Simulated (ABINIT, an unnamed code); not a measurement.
# SiC (Moissanite 3C): elastic constants by linear response, part 3 of 3

Wanted: the second derivatives of the energy of SiC (Moissanite 3C) by strain, field and displacement.

ABINIT 10.8.3; DFT LDA, scalar-relativistic, plane waves, PseudoDojo norm-conserving pseudopotentials.

So far. Step 6 (Zone-centre analysis): The rule moves no optical mode by more than 0.1 cm⁻¹. Step 8 (Side by side: ABINIT PseudoDojo and the unnamed code, PseudoDojo): At the zone centre the largest difference (acoustic modes at Γ apart) is 0.001 % of the highest mode.

## (9) Finite strains in the unnamed code

Finite strains of the cell give the same constants by another road.

Input file input.yaml:

```yaml
crystal:
  lattice:
    - [0.0, 2.1628372774, 2.1628372774]
    - [2.1628372774, 0.0, 2.1628372774]
    - [2.1628372774, 2.1628372774, 0.0]
  atoms:
    - { symbol: Si, position: [0.0, 0.0, 0.0] }
    - { symbol: C, position: [0.25, 0.25, 0.25] }
kpoints:
  mp_grid: { grid: [12, 12, 12] }
hamiltonian:
  xc: lda
  pseudopotentials: { kind: nc, accuracy: standard }
scf:
  occupations: { method: fixed }
output:
  forces: true
  stress: true
  eigenvalues: true
basis:
  ecutwfc: 1006.821
elastic:
  mode: relaxed_ion
```

Launch:

```console
$ dft run input.yaml --threads 8 --pin off --max-ram 16384MiB --backend cpu --events-out ev --progress --plain --runs-dir out
```

Log:

```text
[...]
Crystal: 2 atoms, lattice volume = 20.235 Å³
Basis set: ecut = 1006.821 eV, 1459 PW (Γ)
Bands: 8, of which v1, the nominal top of the filled ones, is band 4 counted from 1 (3 counted from 0)
Symmetry: 24 space group operations
[...]
k-points: 72 of 1728 (time reversal used)
[...]
SCF iter   1: F=—  HF=-282.454906 eV  |F-HF|=—  |Δ(HF+E_count)|=         —  Δρ=1.48e-1  dr2=5.28e0  ethr=3.10e-3  ⟨swp⟩=4.6  Hψ=4119  notcnv=0  defer=129
[...]
SCF iter   9: F=-280.731203 eV  HF=-280.731203 eV  |F-HF|=0.00e0  |Δ(HF+E_count)|=  7.96e-13  Δρ=2.79e-8  dr2=5.77e-14  ethr=1.00e-12  ⟨swp⟩=6.2  Hψ=3206  notcnv=0
SCF 1 converged in 9 iterations: F = -280.731203 eV  dr2 = 5.77e-14
Crystal: 2 atoms, lattice volume = 20.154 Å³
Symmetry: 8 space group operations
k-points: 163 of 1728 (time reversal used)
[...]
iter 1 solved again at ethr=3.71e-6 eV; its pass at ethr=3.10e-3 eV (dr2=2.96e-4 eV) is discarded
[...]
SCF iter   7: F=-280.730789 eV  HF=-280.730789 eV  |F-HF|=0.00e0  |Δ(HF+E_count)|=  3.41e-13  Δρ=1.14e-8  dr2=9.79e-15  ethr=1.00e-12  ⟨swp⟩=5.0  Hψ=4542  notcnv=0
SCF 2 converged in 7 iterations: F = -280.730789 eV  dr2 = 9.79e-15
Crystal: 2 atoms, lattice volume = 20.316 Å³
[...]
SCF iter   5: F=-280.730794 eV  HF=-280.730794 eV  |F-HF|=5.68e-14  |Δ(HF+E_count)|=  1.19e-12  Δρ=1.61e-8  dr2=3.61e-14  ethr=1.00e-12  ⟨swp⟩=4.9  Hψ=4387  notcnv=0
SCF 3 converged in 5 iterations: F = -280.730794 eV  dr2 = 3.61e-14
Crystal: 2 atoms, lattice volume = 20.275 Å³
SCF iter   1: F=—  HF=-280.731102 eV  |F-HF|=—  |Δ(HF+E_count)|=         —  Δρ=6.12e-7  dr2=2.61e-12  ethr=1.00e-12  ⟨swp⟩=7.7  Hψ=10579  notcnv=0  defer=212
[...]
SCF iter   3: F=-280.731102 eV  HF=-280.731102 eV  |F-HF|=0.00e0  |Δ(HF+E_count)|=  7.67e-12  Δρ=8.65e-9  dr2=1.38e-14  ethr=1.00e-12  ⟨swp⟩=2.8  Hψ=4834  notcnv=0
SCF 4 converged in 3 iterations: F = -280.731102 eV  dr2 = 1.38e-14
Crystal: 2 atoms, lattice volume = 20.194 Å³
SCF iter   1: F=—  HF=-280.731091 eV  |F-HF|=—  |Δ(HF+E_count)|=         —  Δρ=1.19e-6  dr2=1.63e-11  ethr=1.00e-12  ⟨swp⟩=8.2  Hψ=10141  notcnv=0  defer=208
[...]
SCF iter   4: F=-280.731091 eV  HF=-280.731091 eV  |F-HF|=1.14e-13  |Δ(HF+E_count)|=  1.82e-12  Δρ=3.27e-9  dr2=4.69e-16  ethr=1.00e-12  ⟨swp⟩=4.5  Hψ=4007  notcnv=0
SCF 5 converged in 4 iterations: F = -280.731091 eV  dr2 = 4.69e-16
Symmetry: 4 space group operations
k-points: 280 of 1728 (time reversal used)
[...]
SCF iter   8: F=-280.730911 eV  HF=-280.730911 eV  |F-HF|=0.00e0  |Δ(HF+E_count)|=  1.71e-13  Δρ=1.37e-8  dr2=1.42e-14  ethr=1.00e-12  ⟨swp⟩=5.0  Hψ=7522  notcnv=0
SCF 6 converged in 8 iterations: F = -280.730911 eV  dr2 = 1.42e-14
relax step   1: F+E_penalty+E_count = -280.73091095 eV  Δ(F+E_penalty+E_count) = +0.000e0 eV  max|allowed force component| = 3.465e-2 eV/Å  Δτ_max = 0.0000 Å  (8 SCF iters, accepted)
[...]
SCF iter   6: F=-280.730929 eV  HF=-280.730929 eV  |F-HF|=1.71e-13  |Δ(HF+E_count)|=  8.53e-13  Δρ=3.86e-8  dr2=9.45e-14  ethr=1.00e-12  ⟨swp⟩=3.1  Hψ=8941  notcnv=0
SCF 7 converged in 6 iterations: F = -280.730929 eV  dr2 = 9.45e-14
relax step   2: F+E_penalty+E_count = -280.73092896 eV  Δ(F+E_penalty+E_count) = -1.801e-5 eV  max|allowed force component| = 2.216e-2 eV/Å  Δτ_max = 0.0003 Å  (6 SCF iters, accepted)
SCF iter   1: F=—  HF=-280.730943 eV  |F-HF|=—  |Δ(HF+E_count)|=         —  Δρ=1.56e-4  dr2=4.24e-6  ethr=5.28e-7  ⟨swp⟩=4.8  Hψ=12837  notcnv=0  defer=559
[...]
SCF iter   7: F=-280.730941 eV  HF=-280.730941 eV  |F-HF|=1.14e-13  |Δ(HF+E_count)|=  2.27e-13  Δρ=8.91e-9  dr2=1.09e-14  ethr=1.00e-12  ⟨swp⟩=5.0  Hψ=7348  notcnv=0
SCF 8 converged in 7 iterations: F = -280.730941 eV  dr2 = 1.09e-14
relax step   3: F+E_penalty+E_count = -280.73094142 eV  Δ(F+E_penalty+E_count) = -1.246e-5 eV  max|allowed force component| = 2.953e-7 eV/Å  Δτ_max = 0.0006 Å  (7 SCF iters, accepted)
[...]
relax step   1: F+E_penalty+E_count = -280.73112596 eV  Δ(F+E_penalty+E_count) = +0.000e0 eV  max|allowed force component| = 1.732e-2 eV/Å  Δτ_max = 0.0000 Å  (8 SCF iters, accepted)
[...]
relax step   2: F+E_penalty+E_count = -280.73113357 eV  Δ(F+E_penalty+E_count) = -7.613e-6 eV  max|allowed force component| = 5.790e-7 eV/Å  Δτ_max = 0.0004 Å  (7 SCF iters, accepted)
[...]
relax step   1: F+E_penalty+E_count = -280.73112596 eV  Δ(F+E_penalty+E_count) = +0.000e0 eV  max|allowed force component| = 1.732e-2 eV/Å  Δτ_max = 0.0000 Å  (8 SCF iters, accepted)
[...]
relax step   2: F+E_penalty+E_count = -280.73113357 eV  Δ(F+E_penalty+E_count) = -7.613e-6 eV  max|allowed force component| = 2.301e-8 eV/Å  Δτ_max = 0.0004 Å  (6 SCF iters, accepted)
[...]
relax step   1: F+E_penalty+E_count = -280.73091095 eV  Δ(F+E_penalty+E_count) = +0.000e0 eV  max|allowed force component| = 3.465e-2 eV/Å  Δτ_max = 0.0000 Å  (8 SCF iters, accepted)
[...]
SCF iter   7: F=-280.730941 eV  HF=-280.730941 eV  |F-HF|=0.00e0  |Δ(HF+E_count)|=  5.68e-14  Δρ=7.42e-9  dr2=4.77e-15  ethr=1.00e-12  ⟨swp⟩=4.2  Hψ=6778  notcnv=0
SCF 17 converged in 7 iterations: F = -280.730941 eV  dr2 = 4.77e-15
relax step   2: F+E_penalty+E_count = -280.73094142 eV  Δ(F+E_penalty+E_count) = -3.047e-5 eV  max|allowed force component| = 1.144e-6 eV/Å  Δτ_max = 0.0009 Å  (7 SCF iters, accepted)
[...]
SCF iter   2: F=-280.730941 eV  HF=-280.730941 eV  |F-HF|=5.68e-14  |Δ(HF+E_count)|=  1.14e-13  Δρ=3.39e-9  dr2=6.91e-16  ethr=1.00e-12  ⟨swp⟩=4.4  Hψ=6856  notcnv=0
SCF 18 converged in 2 iterations: F = -280.730941 eV  dr2 = 6.91e-16
SCF converged after 9 iterations
Free energy (F): -280.731203 eV
[...]
Internal energy: -280.731203 eV  (E = F + TS)
E sigma→0 (E₀):  -280.731203 eV
Fermi energy:    9.534347 eV
[...]
--- Stress (GPa, compression-positive) ---
        0.004652       0.000000      -0.000000
       -0.000000       0.004652       0.000000
       -0.000000       0.000000       0.004652
  P = ⅓ Tr σ = 0.0047 GPa (0.047 kbar)
--- Band table (eV; the first three rows and the last of 72) ---
[...]
--- Elastic constants: 2 strain directions × 4 members + reference (group order 24) ---
  dense FFT box of the reference and of every strained cell: 32×32×32
  strains applied: 11, 23; error gains: componentwise 1.00 (the most a stress slope's error grows in a printed constant), spectral 1.73 (1 for all six strains in a standard setting)
  C = ∂σ_k/∂η_j (tension-positive GPa; Voigt order 11 22 33 23 13 12):
       403.252    140.640    140.640     -0.000     -0.000     -0.000
       140.640    403.252    140.640     -0.000     -0.000      0.000
       140.640    140.640    403.252     -0.000      0.000     -0.000
        -0.000     -0.000     -0.000    254.462      0.000      0.000
         0.000      0.000      0.000     -0.000    254.462     -0.000
         0.000     -0.000      0.000      0.000     -0.000    254.462
  reference stress σ⁰ (GPa):     -0.005     -0.005     -0.005     -0.000      0.000      0.000
  C* (energy form; C + prestress term) asymmetry max|C*_kj − C*_jk| = 3.706e-15 GPa — a small one proves nothing (zero by symmetry where the batch's group is 432, −43m or m−3m); a large one is finite-difference/SCF noise where every solve meets its electron count
  moduli (Voigt/Reuss/Hill, GPa): K = 228.18/228.18/228.18   G = 205.20/185.04/195.12   E = 455.52   ν = 0.167
  mechanically stable: yes (min eigenvalue of sym C = 254.46 GPa)
  strain η (Voigt 11):  stress-route row diagonal C_11 = 403.25 GPa, energy-path curvature d²(F+E_count+ΔE)/dδ²/Ω₀ = 403.26 GPa
    cells at ±δ against ±2δ: C11 403.26 and 403.28 GPa, apart by 0.01 % of the column's largest entry
         δ    σ_11 (GPa)             F (eV)   n_scf  n_hpsi   n_pw
    -4.000e-3      -1.6215        -280.7307887       7   24958   1480   relax 0 steps, max|allowed force component| 1.11e-16 eV/Å
    -2.000e-3      -0.8121        -280.7310914       4   20098   1484   relax 0 steps, max|allowed force component| 1.11e-16 eV/Å
     2.000e-3       0.8009        -280.7311025       3   19426   1484   relax 0 steps, max|allowed force component| 1.11e-16 eV/Å
     4.000e-3       1.6047        -280.7307938       5   21360   1492   relax 0 steps, max|allowed force component| 1.11e-16 eV/Å
[...]
δ    σ_23 (GPa)             F (eV)   n_scf  n_hpsi   n_pw
    -4.000e-3      -1.0178        -280.7309414       2   25646   1484   relax 3 steps, max|allowed force component| 2.95e-7 eV/Å
    -2.000e-3      -0.5089        -280.7311336       2   25638   1484   relax 2 steps, max|allowed force component| 5.79e-7 eV/Å
     2.000e-3       0.5089        -280.7311336       2   25835   1484   relax 2 steps, max|allowed force component| 2.30e-8 eV/Å
     4.000e-3       1.0178        -280.7309414       2   25662   1484   relax 2 steps, max|allowed force component| 1.14e-6 eV/Å
```

Elapsed: 32 s, on 8 threads of Arm Neoverse V1, shared host; peak memory 0.58 GiB; 3.9 min of CPU time.

This step gave:

```yaml
pressure: 0.004652 GPa
```

The Voigt bulk modulus by finite strains is 228.2 GPa.

## (10) Side by side

The two runs side by side. Further quantities:

```
 quantity  ABINIT  unnamed
C11 (GPa)   401.2   403.2
C12 (GPa)   140.2   140.6
C13 (GPa)   140.2   140.6
C22 (GPa)   401.2   403.2
C23 (GPa)   140.2   140.6
C33 (GPa)   401.2   403.2
C44 (GPa)     254   254.5
C55 (GPa)     254   254.5
C66 (GPa)     254   254.5
```

## (11) Summary of results

```json
{"space group after relaxation": "F-43m", "volume per atom": "10.1 Å³", "highest optical zone-centre mode (no LO-TO term)": "798 cm⁻¹", "highest mode moved by the LO-TO term": "973.8 cm⁻¹", "mean high-frequency dielectric constant": "6.88", "largest Born charge in size (third of the trace)": "2.72 e", "mean static dielectric constant": "10.2", "C11, C33, C44, C12 (relaxed ions)": "401.2, 401.2, 254.0, 140.2 GPa", "imaginary optical modes at the zone centre (no q mesh in this session)": "none", "largest difference from the unnamed code, PseudoDojo": "0.01 cm⁻¹"}
```

**Reading.** SiC (Moissanite 3C) has a bulk modulus of 227.2 GPa (Voigt mean, relaxed ions). Its largest piezoelectric constant is 0.043 C/m² in size. At the LDA level the optical modes of SiC (Moissanite 3C) at the zone centre (no LO-TO term) lie at 798 cm⁻¹. Along the directions run, the highest mode that the macroscopic field moves lies at 974 cm⁻¹. Lattice motion raises the mean dielectric constant from 6.880 to 10.24. Letting the ions relax under strain lowers the stiffness by up to 30 GPa. Strain response and finite strains agree within 0.5 % of the largest constant. The Lyddane-Sachs-Teller relation holds: (ωLO/ωTO)² is 1.49 and ε₀/ε∞ is 1.49. ABINIT PseudoDojo and the unnamed code, PseudoDojo agree to 0.01 cm⁻¹ (0.001 % of the highest mode compared) on all solved modes but the acoustic ones at Γ, without the LO-TO term. These are harmonic frequencies at zero temperature: anharmonic shifts and linewidths and thermal expansion are left out. The unnamed code warns that the cutoff lies 10 % under the one recommended for these files; agreement at one cutoff is not convergence.

Calculation against experiment:

| quantity | measured | LDA PseudoDojo norm-conserving, ABINIT | LDA PseudoDojo norm-conserving |
| --- | --- | --- | --- |
| lattice constant a (Å) | 4.357 | 4.326 (-0.7 %) | - |
| ε∞ (mean of the tensor) | 6.49 | 6.88 (+6.0 %) | 6.87 (+5.8 %) |
| Raman mode, TO, upper component of the … (cm⁻¹) | 794.3 | 798 (+0.5 %) | 798 (+0.5 %) |
| infrared mode, TO at Gamma (cm⁻¹) | 797.5 | 798 (+0.1 %) | 798 (+0.1 %) |

Measured values from arxiv:1210.3244 (2012), arxiv:astro-ph/9903031 (1999), pmc:10585298 (2023) and arxiv:0803.1210 (2008).

**Verdict.** The lattice constant a is off by -0.7 %: fair agreement. The ε∞ is off by +6.0 % at LDA PseudoDojo norm-conserving, ABINIT: good agreement. The Raman mode is off by +0.5 % at LDA PseudoDojo norm-conserving, ABINIT: good agreement. The infrared mode is off by +0.1 % at LDA PseudoDojo norm-conserving, ABINIT: good agreement. The grades are ours: good and fair within 0.7 and 1.5 % for the lattice constant a, 7 and 18 % for the ε∞, 3 and 7 % for the Raman mode and 3 and 7 % for the infrared mode. For lattice constants, Raman mode and infrared mode the calculation has a static lattice, without zero-point motion or thermal expansion (measured at up to 292 K).

[Host names and launcher messages were left out of these logs when they were recorded.]

[Logs are printed without paths, hosts, clocks, repeated set-up lines and the standing remarks that a program may print on its own settings, such as how far it seeks lower states.]

[Hosts, paths, dates, database ids (printed as entryN), source tags and the programs' standing remarks are cut or masked in the printed files.]
